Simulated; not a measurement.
## V_K (+1) in a 54-atom cell of KF (Fm-3m)

Wanted: the geometry of V_K at charge +1 in KF (Fm-3m), and the states that it brings. We take a cell of 54 host atoms with 1 K taken out.

Method: plane-wave PAW DFT, PBEsol; relaxation and single points of a defect supercell at fixed charge in a uniform background.

### Step 1. Set-up

The cell holds 53 atoms: 26 K and 27 F. Cell: a = 11.262 Å, b = 11.262 Å, c = 11.262 Å, α = 60.0°, β = 60.0°, γ = 60.0°. It derives from KF (space group Fm-3m). Nearest the centre at fractional (0.667, 0.667, 0.333): F28 at 2.65 Å, F32 at 2.65 Å, F44 at 2.65 Å, F34 at 2.65 Å, F46 at 2.65 Å, F50 at 2.65 Å, K13 at 3.75 Å, K9 at 3.75 Å. The cell carries charge +1.

Screening for the image-charge correction: ε∞ = 2.02, ε0 = 6.21, from a response run on this crystal (DFPT, PBEsol) at that run's own cell.

The cell's shortest repeat is 11.3 Å.

The total moment is held at 2 μB.

### Step 2. Relaxing the atoms, PBEsol

Random displacements of about 0.05 Å break the site symmetry at the start, so that the relaxation can reach a distorted minimum if there is one. Forces are taken at one point at (¼, ¼, ¼). The cell holds 1 electron fewer than the neutral one, with a uniform background that keeps it neutral on the whole. The moment is locked at 2 μB to get this spin state; other moments, where tried, are runs of their own.

Input file qp1_M2.relax/input.yaml:

```yaml
crystal:
  lattice:
    - [0.0, 7.9632402, 7.9632402]
    - [7.9632402, 0.0, 7.9632402]
    - [7.9632402, 7.9632402, 0.0]
  atoms:
    - { symbol: K, position: [0.0, 0.0, 0.0] }
    - { symbol: F, position: [0.16666667, 0.16666667, 0.16666667] }
    - { symbol: K, position: [0.0, 0.0, 0.33333333] }
    - { symbol: F, position: [0.16666667, 0.16666667, 0.5] }
    - { symbol: K, position: [0.0, 0.0, 0.66666667] }
    - { symbol: F, position: [0.16666667, 0.16666667, 0.83333333] }
    - { symbol: K, position: [0.0, 0.33333333, 0.0] }
    - { symbol: F, position: [0.16666667, 0.5, 0.16666667] }
    - { symbol: K, position: [0.0, 0.33333333, 0.33333333] }
    - { symbol: F, position: [0.16666667, 0.5, 0.5] }
    - { symbol: K, position: [0.0, 0.33333333, 0.66666667] }
    - { symbol: F, position: [0.16666667, 0.5, 0.83333333] }
    - { symbol: K, position: [0.0, 0.66666667, 0.0] }
    - { symbol: F, position: [0.16666667, 0.83333333, 0.16666667] }
    - { symbol: K, position: [0.0, 0.66666667, 0.33333333] }
    - { symbol: F, position: [0.16666667, 0.83333333, 0.5] }
    - { symbol: K, position: [0.0, 0.66666667, 0.66666667] }
    - { symbol: F, position: [0.16666667, 0.83333333, 0.83333333] }
    - { symbol: K, position: [0.33333333, 0.0, 0.0] }
    - { symbol: F, position: [0.5, 0.16666667, 0.16666667] }
    - { symbol: K, position: [0.33333333, 0.0, 0.33333333] }
    - { symbol: F, position: [0.5, 0.16666667, 0.5] }
    - { symbol: K, position: [0.33333333, 0.0, 0.66666667] }
    - { symbol: F, position: [0.5, 0.16666667, 0.83333333] }
    - { symbol: K, position: [0.33333333, 0.33333333, 0.0] }
    - { symbol: F, position: [0.5, 0.5, 0.16666667] }
    - { symbol: K, position: [0.33333333, 0.33333333, 0.33333333] }
    - { symbol: F, position: [0.5, 0.5, 0.5] }
    - { symbol: K, position: [0.33333333, 0.33333333, 0.66666667] }
    - { symbol: F, position: [0.5, 0.5, 0.83333333] }
    - { symbol: K, position: [0.33333333, 0.66666667, 0.0] }
    - { symbol: F, position: [0.5, 0.83333333, 0.16666667] }
    - { symbol: K, position: [0.33333333, 0.66666667, 0.33333333] }
    - { symbol: F, position: [0.5, 0.83333333, 0.5] }
    - { symbol: K, position: [0.33333333, 0.66666667, 0.66666667] }
    - { symbol: F, position: [0.5, 0.83333333, 0.83333333] }
    - { symbol: K, position: [0.66666667, 0.0, 0.0] }
    - { symbol: F, position: [0.83333333, 0.16666667, 0.16666667] }
    - { symbol: K, position: [0.66666667, 0.0, 0.33333333] }
    - { symbol: F, position: [0.83333333, 0.16666667, 0.5] }
    - { symbol: K, position: [0.66666667, 0.0, 0.66666667] }
    - { symbol: F, position: [0.83333333, 0.16666667, 0.83333333] }
    - { symbol: K, position: [0.66666667, 0.33333333, 0.0] }
    - { symbol: F, position: [0.83333333, 0.5, 0.16666667] }
    - { symbol: K, position: [0.66666667, 0.33333333, 0.33333333] }
    - { symbol: F, position: [0.83333333, 0.5, 0.5] }
    - { symbol: K, position: [0.66666667, 0.33333333, 0.66666667] }
    - { symbol: F, position: [0.83333333, 0.5, 0.83333333] }
    - { symbol: K, position: [0.66666667, 0.66666667, 0.0] }
    - { symbol: F, position: [0.83333333, 0.83333333, 0.16666667] }
    - { symbol: F, position: [0.83333333, 0.83333333, 0.5] }
    - { symbol: K, position: [0.66666667, 0.66666667, 0.66666667] }
    - { symbol: F, position: [0.83333333, 0.83333333, 0.83333333] }
  host:
    repeats: [3, 3, 3]
    atoms:
      - { symbol: K, position: [0.0, 0.0, 0.0] }
      - { symbol: F, position: [0.5, 0.5, 0.5] }
total_charge: 1
basis:
  ecutwfc: 420
  xc_grid: 2
hamiltonian:
  xc: pbesol
  pseudopotentials: { kind: paw, paw: { folder: soft_1 }, xc_functional: pbe }
kpoints:
  mp_grid: { grid: [1, 1, 1], shift: [0.25, 0.25, 0.25] }
magnetization:
  spin_polarized: true
  initial_magnetization: 2
  spin_locking: { lock_magnetization: hard }
scf:
  occupations: { method: fixed }
  max_iter: 100
output:
  forces: true
  charged_corrections:
    epsilon: 2.02
    static_epsilon: 6.21
    defect_position: [0.666667, 0.666667, 0.333333]
relax:
  f_tol: 0.02
  max_steps: 80
  random_displacement: { amplitude: 0.05, seed: 2466 }
checkpoint:
  write: "../qp1_M2.relax.run"
  compress: false
  write_wavefunctions: true
  write_every: 100000
```

Launch:

```sh
dft run input.yaml --threads 4 --pin off --max-ram 7536MiB --backend cpu --events-out ev --progress --plain --runs-dir out
```

Numbers of over 12 decimals in the logs are rounded to 6 here.

What it wrote:

```text
[... repeated set-up lines and file paths are left out, and long positions are rounded to six places ...]
Engine: dft, aarch64-unknown-linux-gnu
Pseudopotentials: kind: paw
Pseudopotential: K, paw, valence charge 9, recommended cutoff 420 eV (normal), soft_1/K.paw
Pseudopotential: F, paw, valence charge 7, recommended cutoff 420 eV (normal), soft_1/F.paw
Functional definition: PBEsol
  exchange = pbesol_x
  correlation = pbesol_c
Crystal: 53 atoms, lattice volume = 1009.949 Å³
Basis set: ecut = 420 eV, 19795 PW (Γ), exchange–correlation on 160×160×160 points (8 copies of the dense FFT grid, shifted against one another)
Bands: 265, of which v1, the nominal top of the filled ones, is band 211 counted from 1 (210 counted from 0)
Symmetry: 1 space group operations
k-points: 1
Non-local potential: K, projectors of the file, l = 0: 3, l = 1: 2, l = 2: 2
Non-local potential: F, projectors of the file, l = 0: 2, l = 1: 2, l = 2: 1
PAW form: soft (Blöchl's): semilocal exchange-correlation on the pseudo side does not see the compensation charge
PAW frozen core: K, regenerated for the run's functional, and the local potential with it (the file was generated under x = pbe(κ = 0.804, μ = 0.219515), c = pbe(β = 0.066725))
PAW frozen core: F, regenerated for the run's functional, and the local potential with it (the file was generated under x = pbe(κ = 0.804, μ = 0.219515), c = pbe(β = 0.066725))
PAW one-centre angular grid: K, 110 points (default); XC on 64 Gauss nodes
PAW one-centre angular grid: F, 110 points (default); XC on 64 Gauss nodes
Initial density: superposition of atomic densities (chi_scale 0.1, normalization cell, long waves kept (reshape's long-wave potential 0.36 eV rms))
Starting moments: Σ|m| = 2 μB on 53 of 53 sites
Initial wavefunctions: pseudopotential atomic-orbital guess
Functional: x = pbesol(κ = 0.804, μ = 0.123457), c = pbesol(β = 0.046)
SCF iter   1: F=—  HF=-61186.115548 eV  |F-HF|=—  |Δ(HF+E_count)|=         —  Δρ=1.06e-1 (↑9.99e-2 ↓1.06e-1)  dr2=3.86e2  dr2_m=8.16e-1  M=2.000 μB ∫|m|=2.169 μB  β_m=0.30  ethr=3.10e-3  ⟨swp⟩=5.0  Hψ=1544  notcnv=0  defer=104
preconditioner: auto → Resta (q_TF=auto, 2.359 Å⁻¹)  ε∞=3.2  [insulator: Δε(μ)=0.034 eV  Ē_g=15.141 eV  n_scr=228 (ndim 8)  ℏωp=22.5 eV  f_vac=0.012  ε∞_Penn≈3.2]
spin=Collinear: Resta preconditioning applied to the charge; magnetization (m = ρ↑ − ρ↓) channel mixes plain (no charge-response kernel on spin).
SCF iter   2: F=—  HF=-61103.998088 eV  |F-HF|=—  |Δ(HF+E_count)|=    8.21e1  Δρ=3.95e-2 (↑2.08e-2 ↓3.95e-2)  dr2=3.96e1  dr2_m=2.67e0  M=2.000 μB ∫|m|=2.171 μB  β_m=0.33  ethr=3.10e-3  ⟨swp⟩=4.0  Hψ=1168  notcnv=0  defer=103
SCF iter   3: F=—  HF=-61099.803959 eV  |F-HF|=—  |Δ(HF+E_count)|=    4.19e0  Δρ=3.97e-2 (↑1.55e-2 ↓3.97e-2)  dr2=2.79e1  dr2_m=2.57e0  M=2.000 μB ∫|m|=2.208 μB  β_m=0.32  ethr=3.10e-3  ⟨swp⟩=2.5  Hψ=944  notcnv=0  defer=104
SCF iter   4: F=—  HF=-61097.092859 eV  |F-HF|=—  |Δ(HF+E_count)|=    2.71e0  Δρ=4.04e-2 (↑1.09e-2 ↓4.04e-2)  dr2=2.27e1  dr2_m=3.30e0  M=2.000 μB ∫|m|=2.248 μB  β_m=0.38  ethr=3.10e-3  ⟨swp⟩=2.0  Hψ=943  notcnv=0  defer=102
SCF iter   5: F=—  HF=-61096.097539 eV  |F-HF|=—  |Δ(HF+E_count)|=   9.95e-1  Δρ=3.37e-2 (↑9.90e-3 ↓3.37e-2)  dr2=1.88e1  dr2_m=1.96e0  M=2.000 μB ∫|m|=2.180 μB  β_m=0.33  ethr=3.10e-3  ⟨swp⟩=2.0  Hψ=943  notcnv=0  defer=102
SCF iter   6: F=—  HF=-61097.352800 eV  |F-HF|=—  |Δ(HF+E_count)|=    1.26e0  Δρ=5.04e-2 (↑7.82e-3 ↓5.04e-2)  dr2=3.96e1  dr2_m=4.74e0  M=2.000 μB ∫|m|=2.299 μB  β_m=0.24  ethr=3.10e-3  ⟨swp⟩=2.0  Hψ=943  notcnv=0  defer=103
SCF iter   7: F=—  HF=-61095.410498 eV  |F-HF|=—  |Δ(HF+E_count)|=    1.94e0  Δρ=2.76e-2 (↑4.55e-3 ↓2.76e-2)  dr2=1.02e1  dr2_m=1.64e0  M=2.000 μB ∫|m|=2.310 μB  β_m=0.28  ethr=3.10e-3  ⟨swp⟩=2.0  Hψ=781  notcnv=0  defer=102
SCF iter   8: F=—  HF=-61095.075648 eV  |F-HF|=—  |Δ(HF+E_count)|=   3.35e-1  Δρ=2.30e-2 (↑3.96e-3 ↓2.30e-2)  dr2=6.38e0  dr2_m=1.15e0  M=2.000 μB ∫|m|=2.243 μB  β_m=0.37  ethr=2.41e-3  ⟨swp⟩=1.0  Hψ=566  notcnv=0  defer=100
SCF iter   9: F=—  HF=-61094.841638 eV  |F-HF|=—  |Δ(HF+E_count)|=   2.34e-1  Δρ=2.48e-2 (↑3.90e-3 ↓2.48e-2)  dr2=7.80e0  dr2_m=1.44e0  M=2.000 μB ∫|m|=2.310 μB  β_m=0.44  ethr=1.51e-3  ⟨swp⟩=2.5  Hψ=586  notcnv=0  defer=103
SCF iter  10: F=—  HF=-61095.641259 eV  |F-HF|=—  |Δ(HF+E_count)|=   8.00e-1  Δρ=3.90e-2 (↑4.53e-3 ↓3.90e-2)  dr2=1.84e1  dr2_m=3.16e0  M=2.000 μB ∫|m|=2.327 μB  β_m=0.28  ethr=1.51e-3  ⟨swp⟩=2.0  Hψ=838  notcnv=0  defer=104  recentre
SCF iter  11: F=—  HF=-61095.017233 eV  |F-HF|=—  |Δ(HF+E_count)|=   6.24e-1  Δρ=3.13e-2 (↑2.76e-3 ↓3.13e-2)  dr2=1.32e1  dr2_m=2.10e0  M=2.000 μB ∫|m|=2.270 μB  β_m=0.34  ethr=1.51e-3  ⟨swp⟩=2.0  Hψ=857  notcnv=0  defer=103
SCF iter  12: F=—  HF=-61094.713619 eV  |F-HF|=—  |Δ(HF+E_count)|=   3.04e-1  Δρ=1.96e-2 (↑1.81e-3 ↓1.96e-2)  dr2=4.37e0  dr2_m=8.25e-1  M=2.000 μB ∫|m|=2.196 μB  β_m=0.39  ethr=1.51e-3  ⟨swp⟩=1.5  Hψ=509  notcnv=0  defer=103
SCF iter  13: F=—  HF=-61094.670754 eV  |F-HF|=—  |Δ(HF+E_count)|=   4.29e-2  Δρ=1.54e-2 (↑1.28e-3 ↓1.54e-2)  dr2=2.91e0  dr2_m=5.62e-1  M=2.000 μB ∫|m|=2.200 μB  β_m=0.37  ethr=1.04e-3  ⟨swp⟩=1.5  Hψ=580  notcnv=0  defer=102
SCF iter  14: F=—  HF=-61094.702755 eV  |F-HF|=—  |Δ(HF+E_count)|=   3.20e-2  Δρ=1.92e-2 (↑1.79e-3 ↓1.92e-2)  dr2=4.17e0  dr2_m=8.11e-1  M=2.000 μB ∫|m|=2.209 μB  β_m=0.30  ethr=6.89e-4  ⟨swp⟩=2.0  Hψ=434  notcnv=0  defer=103
SCF iter  15: F=—  HF=-61094.732619 eV  |F-HF|=—  |Δ(HF+E_count)|=   2.99e-2  Δρ=1.89e-2 (↑1.67e-3 ↓1.89e-2)  dr2=4.27e0  dr2_m=7.71e-1  M=2.000 μB ∫|m|=2.210 μB  β_m=0.21  ethr=6.89e-4  ⟨swp⟩=2.0  Hψ=500  notcnv=0  defer=103
SCF iter  16: F=—  HF=-61094.705043 eV  |F-HF|=—  |Δ(HF+E_count)|=   2.76e-2  Δρ=2.31e-2 (↑1.27e-3 ↓2.31e-2)  dr2=5.84e0  dr2_m=1.19e0  M=2.000 μB ∫|m|=2.225 μB  β_m=0.16  ethr=6.89e-4  ⟨swp⟩=1.0  Hψ=431  notcnv=0  defer=99
SCF iter  17: F=—  HF=-61094.638315 eV  |F-HF|=—  |Δ(HF+E_count)|=   6.67e-2  Δρ=1.31e-2 (↑9.97e-4 ↓1.31e-2)  dr2=2.16e0  dr2_m=3.81e-1  M=2.000 μB ∫|m|=2.144 μB  β_m=0.18  ethr=6.89e-4  ⟨swp⟩=1.0  Hψ=431  notcnv=0  defer=99
SCF iter  18: F=—  HF=-61094.624219 eV  |F-HF|=—  |Δ(HF+E_count)|=   1.41e-2  Δρ=9.73e-3 (↑8.30e-4 ↓9.73e-3)  dr2=1.12e0  dr2_m=2.12e-1  M=2.000 μB ∫|m|=2.134 μB  β_m=0.15  ethr=5.11e-4  ⟨swp⟩=1.0  Hψ=431  notcnv=0  defer=99
SCF iter  19: F=—  HF=-61094.623860 eV  |F-HF|=—  |Δ(HF+E_count)|=   3.60e-4  Δρ=1.38e-2 (↑7.11e-4 ↓1.38e-2)  dr2=2.23e0  dr2_m=4.32e-1  M=2.000 μB ∫|m|=2.154 μB  β_m=0.12  ethr=2.65e-4  ⟨swp⟩=1.0  Hψ=566  notcnv=0  defer=102
[...]
SCF 1 converged in 56 iterations: F = -61094.608168 eV  dr2 = 4.39e-7
  greatest PAW one-centre occupation: 0.987 electrons in one spin orbital (limit 2), on the K atom at site 40 (counted from 0), in its partial waves of l = 0
relax step   1: F+E_penalty+E_count = -61094.60816819 eV  Δ(F+E_penalty+E_count) = +0.000e0 eV  max|allowed force component| = 4.308e-1 eV/Å  Δτ_max = 0.0000 Å  (56 SCF iters, dr2 threshold 1.00e-5 eV, accepted)
[... the SCF cycles and remarks between the steps are left out from here to the last step ...]
relax step   2: F+E_penalty+E_count = -61095.05926119 eV  Δ(F+E_penalty+E_count) = -4.511e-1 eV  max|allowed force component| = 8.910e-2 eV/Å  Δτ_max = 0.1979 Å  (38 SCF iters, dr2 threshold 1.16e-5 eV, accepted)
relax step   3: F+E_penalty+E_count = -61095.08294579 eV  Δ(F+E_penalty+E_count) = -2.368e-2 eV  max|allowed force component| = 6.778e-3 eV/Å  Δτ_max = 0.0451 Å  (33 SCF iters, dr2 threshold 4.96e-7 eV, accepted)
iter 1 solved again at ethr=6.68e-12 eV; its pass at ethr=3.10e-3 eV (dr2=2.82e-8 eV) is discarded
SCF iter   1: F=—  HF=-61095.082946 eV  |F-HF|=—  |Δ(HF+E_count)|=         —  Δρ=1.49e-6 (↑8.62e-7 ↓1.49e-6)  dr2=2.72e-8  dr2_m=3.99e-9  M=2.000 μB ∫|m|=2.103 μB  β_m=0.30  ethr=6.68e-12  ⟨swp⟩=1.0  Hψ=1428  notcnv=0  defer=99
SCF iter   2: F=—  HF=-61095.082946 eV  |F-HF|=—  |Δ(HF+E_count)|=   2.03e-8  Δρ=7.01e-6 (↑6.47e-7 ↓7.01e-6)  dr2=6.69e-7  dr2_m=1.08e-7  M=2.000 μB ∫|m|=2.103 μB  β_m=0.19  ethr=6.44e-12  ⟨swp⟩=2.0  Hψ=908  notcnv=0  recentre
SCF iter   3: F=—  HF=-61095.082946 eV  |F-HF|=—  |Δ(HF+E_count)|=   1.05e-8  Δρ=3.89e-6 (↑6.65e-7 ↓3.89e-6)  dr2=1.93e-7  dr2_m=3.36e-8  M=2.000 μB ∫|m|=2.103 μB  β_m=0.14  ethr=6.44e-12  ⟨swp⟩=2.0  Hψ=670  notcnv=0  defer=99
SCF iter   4: F=—  HF=-61095.082946 eV  |F-HF|=—  |Δ(HF+E_count)|=   7.06e-9  Δρ=3.79e-6 (↑4.84e-7 ↓3.79e-6)  dr2=1.87e-7  dr2_m=3.15e-8  M=2.000 μB ∫|m|=2.103 μB  β_m=0.10  ethr=6.44e-12  ⟨swp⟩=1.5  Hψ=453  notcnv=0  defer=99
SCF iter   5: F=—  HF=-61095.082946 eV  |F-HF|=—  |Δ(HF+E_count)|=   5.59e-9  Δρ=3.73e-6 (↑2.43e-7 ↓3.73e-6)  dr2=1.73e-7  dr2_m=3.09e-8  M=2.000 μB ∫|m|=2.103 μB  β_m=0.07  ethr=6.44e-12  ⟨swp⟩=1.5  Hψ=432  notcnv=0  defer=99
iter 6 did not close the SCF: its close was put off for a magnetic moment that had not settled (scf_convergence_deferred on its scf_iter line)
SCF iter   6: F=-61095.082946 eV  HF=-61095.082946 eV  |F-HF|=6.19e-9  |Δ(HF+E_count)|=  5.60e-10  Δρ=8.34e-7 (↑1.59e-7 ↓8.34e-7)  dr2=9.75e-9  dr2_m=1.49e-9  M=2.000 μB ∫|m|=2.103 μB  β_m=0.06  ethr=6.44e-12  ⟨swp⟩=1.0  Hψ=969  notcnv=0
SCF iter   7: F=-61095.082946 eV  HF=-61095.082946 eV  |F-HF|=3.42e-10  |Δ(HF+E_count)|=  5.89e-10  Δρ=2.61e-7 (↑1.61e-7 ↓2.61e-7)  dr2=1.41e-9  dr2_m=9.93e-11  M=2.000 μB ∫|m|=2.103 μB  ethr=2.31e-12  ⟨swp⟩=1.0  Hψ=969  notcnv=0
SCF 4 converged in 7 iterations: F = -61095.082946 eV  dr2 = 1.41e-9
relax step   4: F+E_penalty+E_count = -61095.08294580 eV  Δ(F+E_penalty+E_count) = -1.534e-8 eV  max|allowed force component| = 6.806e-3 eV/Å  Δτ_max = 0.0000 Å  (7 SCF iters, accepted)
NSCF: frozen V_eff on 1 k-points
the band table was solved once a step of the walk had ended and its energy, with any forces and stress, was formed, with the checks that follow a solve (2277 applications of the Hamiltonian). They found nothing against the state; [...]
SCF converged after 7 iterations
Stability checked in part: among states of this total moment the steps that led to this state did not find it unstable. No probe was made; neither looks for a lower state of another moment (fixed_total_moment; see scf.lower_state_search)
Magnetization: 2.0000 μB (212.0000 up, 210.0000 down)
Absolute magnetization: 2.1039 μB (∫|ρ↑−ρ↓|, with the PAW one-centre terms)
Spin contamination: 0.0013 ħ² per cell (⟨S²⟩ above its minimum at these occupations)
Per-site moments (μB) at R_I (Å): [(0.00136498, 1.032205), (0.066245, 1.095135), (-0.000132977, 1.092561), [... 50 left out ...]
Free energy (F): -61095.082946 eV
Harris-Foulkes:  -61095.082946 eV  (|F-HF|=3.42e-10)
Internal energy: -61095.082946 eV  (E = F + TS)
E sigma→0 (E₀):  -61095.082946 eV
Fermi energy:    1.039755 (↑ 0.970506, ↓ 1.039755) eV
--- Per-component energies (eV) ---
  E_band       = -3380.301672
  E_kinetic    = 11960.900435
  E_local      = -30332.811217  (includes V_loc(G=0)·N_el)
  E_nonlocal   = 2711.769963
  E_hartree    = 10968.799997
  E_xc         = -5543.285640
  E_vxc        = -6934.629854  (∫ρ·V_xc dr)
  E_paw        = -25150.460299  (= ΣΔE_a)
  E_vpaw       = -2723.148970  (= ΣTr[D̂ρ^β])
  E_aug_tail   = 0.018673  (compensation charges beyond the density's cutoff)
  E_ewald      = -25713.965827
  E_core_change = 3.950969  (= ΣΔE_core)
  E_smearing   = -0.000000  (= −TS)
  E_closure    = -0.000000  (closes the sum)
  E_deformation_potential = 12.660385  (in the stress; not in F)
  Σ components = -61095.082946   (vs F -61095.082946, Δ=0.00e0)
--- Forces (eV/Å), atoms counted from 1 ---
  atom   1  K      0.00013388    -0.00154032     0.00648547
  atom   2  F      0.00156019     0.00050166    -0.00076528
  [... 25 atoms left out ...]
  atom  28  F      0.00266081     0.00260282     0.00582536
  [... 3 atoms left out ...]
  atom  32  F      0.00258160     0.00545749     0.00106105
  atom  33  K      0.00171864    -0.00337761    -0.00088735
  atom  34  F     -0.00667165    -0.00111839    -0.00011171
  atom  35  K      0.00104940    -0.00199502    -0.00127632
  [... 8 atoms left out ...]
  atom  44  F      0.00626795    -0.00030254    -0.00065557
  atom  45  K      0.00039153    -0.00078206    -0.00204176
  atom  46  F     -0.00088039    -0.00541427     0.00012233
  atom  47  K      0.00115135     0.00240669    -0.00065590
  [... 2 atoms left out ...]
  atom  50  F     -0.00235353    -0.00015788    -0.00565762
  [... 3 atoms left out ...]
  max |Σ_I F_I| component: 1.71e-5 eV/Å
--- Charged-cell corrections in eV (Makov–Payne, q = +1.000 e, ε = 6.210) ---
  F (periodic)     = -61095.082946  (uncorrected; the corrections below are reported, never added to it)
  E_corr1          = +0.333762  (monopole, q²α_M/2εL)
  F Makov-Payne    = -61094.749184  (F + E_corr1; no measured alignment; for a localised charge, not one spread in a band: unchecked)
  no potential alignment in this run, which stands beside a crystal: run the host's input off dft write-host-input, and read the two finished runs by dft place-levels (neither reads a slab, a wire or a sheet, whose cell leaves a vacuum)
--- Band table (eV) ---
  k-point 0 ↑: bands = ["-24.6395", "-24.5978", "-24.5778", "-24.5722", [... 257 left out ...] "11.6522", "11.8457", "11.8580", "11.8583"]
  k-point 0 ↓: bands = ["-24.6386", "-24.5976", "-24.5773", "-24.5719", [... 257 left out ...] "11.6564", "11.8525", "11.8678", "11.8682"]
--- Relaxed structure (4 steps of the walk, 4 accepted, 0 SCFs on fresh bases) ---
  F+E_penalty+E_count = -61095.08294580 eV   max|allowed force component| = 6.806e-3 eV/Å
  atoms:
    - { symbol: K, position: [0.003256, 0.003491, -0.002925] }
    - { symbol: F, position: [0.167132, 0.167046, 0.166328] }
    [... 25 atoms left out ...]
    - { symbol: F, position: [0.487999, 0.488321, 0.511940] }
    [... 3 atoms left out ...]
    - { symbol: F, position: [0.488190, 0.846350, 0.153653] }
    - { symbol: K, position: [0.338803, 0.667335, 0.332950] }
    - { symbol: F, position: [0.487945, 0.846364, 0.512201] }
    - { symbol: K, position: [0.338872, 0.667300, 0.661270] }
    [... 8 atoms left out ...]
    - { symbol: F, position: [0.846531, 0.488266, 0.153827] }
    - { symbol: K, position: [0.667362, 0.338962, 0.332962] }
    - { symbol: F, position: [0.846100, 0.487932, 0.512086] }
    - { symbol: K, position: [0.667009, 0.339002, 0.661164] }
    [... 2 atoms left out ...]
    - { symbol: F, position: [0.845890, 0.846624, 0.153815] }
    [... 3 atoms left out ...]
```

The job ended after 3.4 min (4 threads of Arm Neoverse V2, shared host; peak memory 2.9 GiB).

Relaxation path:

```
step  energy less that of the first step (eV)  largest force component (eV/Å)
   1                                   0.0000                          0.4308
   2                                  -0.4511                          0.0891
   3                                  -0.4748                          0.0068
   4                                  -0.4748                          0.0068
```

The atoms that moved most (Å, from the sites as typed, ahead of the random displacement, the mean shift of all atoms taken out):

```
atom      dx      dy      dz  length
 F34   0.199   0.001  -0.001   0.199
 F32  -0.002  -0.198   0.001   0.198
 F44  -0.198   0.002   0.003   0.198
 F46  -0.002   0.198  -0.003   0.198
 F50   0.002  -0.003   0.197   0.197
 F28   0.000  -0.001  -0.197   0.197
 K15  -0.001  -0.043  -0.043   0.061
 K21  -0.043   0.042   0.001   0.060
```

The largest force component ends at 0.0068 eV/Å, within the tolerance of 0.02 eV/Å. The energy fell by 0.47 eV, counted from the randomly displaced start.

The atoms nearest to the centre after the run:

```
atom  distance (Å)
 F28         2.843
 F44         2.850
 F32         2.852
 F46         2.852
 F34         2.855
 F50         2.860
 K45         3.689
 K33         3.691
 K47         3.691
 K35         3.692
 K21         3.695
 K49         3.696
  K9         3.698
 K52         3.699
 K15         3.699
 K13         3.702
```

[end of part 1 of 2]

[Logs are printed without paths, hosts, clocks, repeated set-up lines and the standing remarks that a program may print on its own settings, such as how far it seeks lower states.]

[Hosts, paths, dates, database ids (printed as entryN), source tags and the programs' standing remarks are cut or masked in the printed files.]

[A defect's name tells the site on which it was built; relaxed atoms can leave that site.]

[For some hosts the program warned that the k-mesh of the response run may be too coarse for force constants and the static dielectric constant; such warnings are not shown here.]
